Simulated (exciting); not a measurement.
The Cl K edge of atom 3 in SrClF, space group P4/nmm, with 1 Sr at 3.07 Å, 4 Sr at 3.11 Å, 4 F at 3.23 Å and 4 Cl at 3.53 Å (13-fold, site symmetry 4mm), was computed at 2 levels: exchange and screened direct term (singlet BSE) and independent particles. Common settings: exciting, all-electron LAPW+lo, LDA, 3×3×2 shifted k points, 50 conduction bands, |G+q| up to 3 bohr⁻¹, full RPA screening with nempty = 83, Lorentzian half width 0.45 eV.

Energy from the Kohn–Sham onset, core level to the lowest empty state found on the meshes used; all runs on one relative scale:

| E (eV) | run 1 | run 2 |
| --- | --- | --- |
| -4.0 | 0.01 | 0.04 |
| -3.5 | 0.01 | 0.04 |
| -3.0 | 0.01 | 0.06 |
| -2.5 | 0.02 | 0.08 |
| -2.0 | 0.02 | 0.12 |
| -1.5 | 0.02 | 0.19 |
| -1.0 | 0.03 | 0.36 |
| -0.5 | 0.04 | 0.87 |
| 0.0 | 0.05 | 1.70 |
| 0.5 | 0.09 | 1.59 |
| 1.0 | 0.14 | 1.04 |
| 1.5 | 0.24 | 0.72 |
| 2.0 | 0.41 | 0.57 |
| 2.5 | 0.62 | 0.50 |
| 3.0 | 0.70 | 0.43 |
| 3.5 | 0.72 | 0.37 |
| 4.0 | 0.73 | 0.35 |
| 4.5 | 0.67 | 0.37 |
| 5.0 | 0.54 | 0.31 |
| 5.5 | 0.49 | 0.28 |
| 6.0 | 0.48 | 0.25 |
| 6.5 | 0.42 | 0.26 |
| 7.0 | 0.37 | 0.26 |
| 7.5 | 0.38 | 0.24 |
| 8.0 | 0.39 | 0.24 |
| 8.5 | 0.32 | 0.27 |
| 9.0 | 0.25 | 0.31 |
| 9.5 | 0.25 | 0.28 |
| 10.0 | 0.33 | 0.22 |
| 10.5 | 0.46 | 0.19 |
| 11.0 | 0.42 | 0.21 |
| 11.5 | 0.28 | 0.26 |
| 12.0 | 0.22 | 0.29 |
| 12.5 | 0.25 | 0.31 |
| 13.0 | 0.27 | 0.30 |
| 13.5 | 0.32 | 0.29 |
| 14.0 | 0.34 | 0.24 |
| 14.5 | 0.41 | 0.22 |
| 15.0 | 0.42 | 0.20 |
| 15.5 | 0.37 | 0.21 |
| 16.0 | 0.31 | 0.25 |
| 16.5 | 0.27 | 0.24 |
| 17.0 | 0.29 | 0.21 |
| 17.5 | 0.34 | 0.20 |
| 18.0 | 0.33 | 0.20 |
| 18.5 | 0.33 | 0.21 |
| 19.0 | 0.32 | 0.22 |

Which run is which, and why?

Run 1: independent particles; highest local maximum in the window at 3.9 eV. Run 2: exchange and screened direct term (singlet BSE); highest local maximum in the window at 0.1 eV. The attractive direct term pulls weight down: the curves pass 0.27 at 1.6 and -1.2 eV in the order of the runs. Fine structure above the first lines is partly noise of the 18-point mesh.

Wall times in the study that this comes from, which may hold more runs than are used here (exciting, LDA, LAPW, SrClF, 6 atoms), on shared hosts:

| run | k-mesh | empty bands | hardware | runs | wall time |
| --- | --- | --- | --- | --- | --- |
| SCF | 4×4×2 | – | 4 MPI ranks of Arm Neoverse V1 | 2 | 44 to 48 s each |
| core-level BSE | 3×3×2 | 50 | 4 MPI ranks of Arm Neoverse V1 | 1 | 12 min |
| independent-particle core spectrum, from stored matrix elements | 3×3×2 | 50 | 4 threads of Arm Neoverse V1 | 1 | 1.5 s |

Each time is that of one step. Some steps read the files of earlier runs, which need not all be listed here.

[Hosts, paths, dates, database ids (printed as entryN), source tags and the programs' standing remarks are cut or masked in the printed files.]
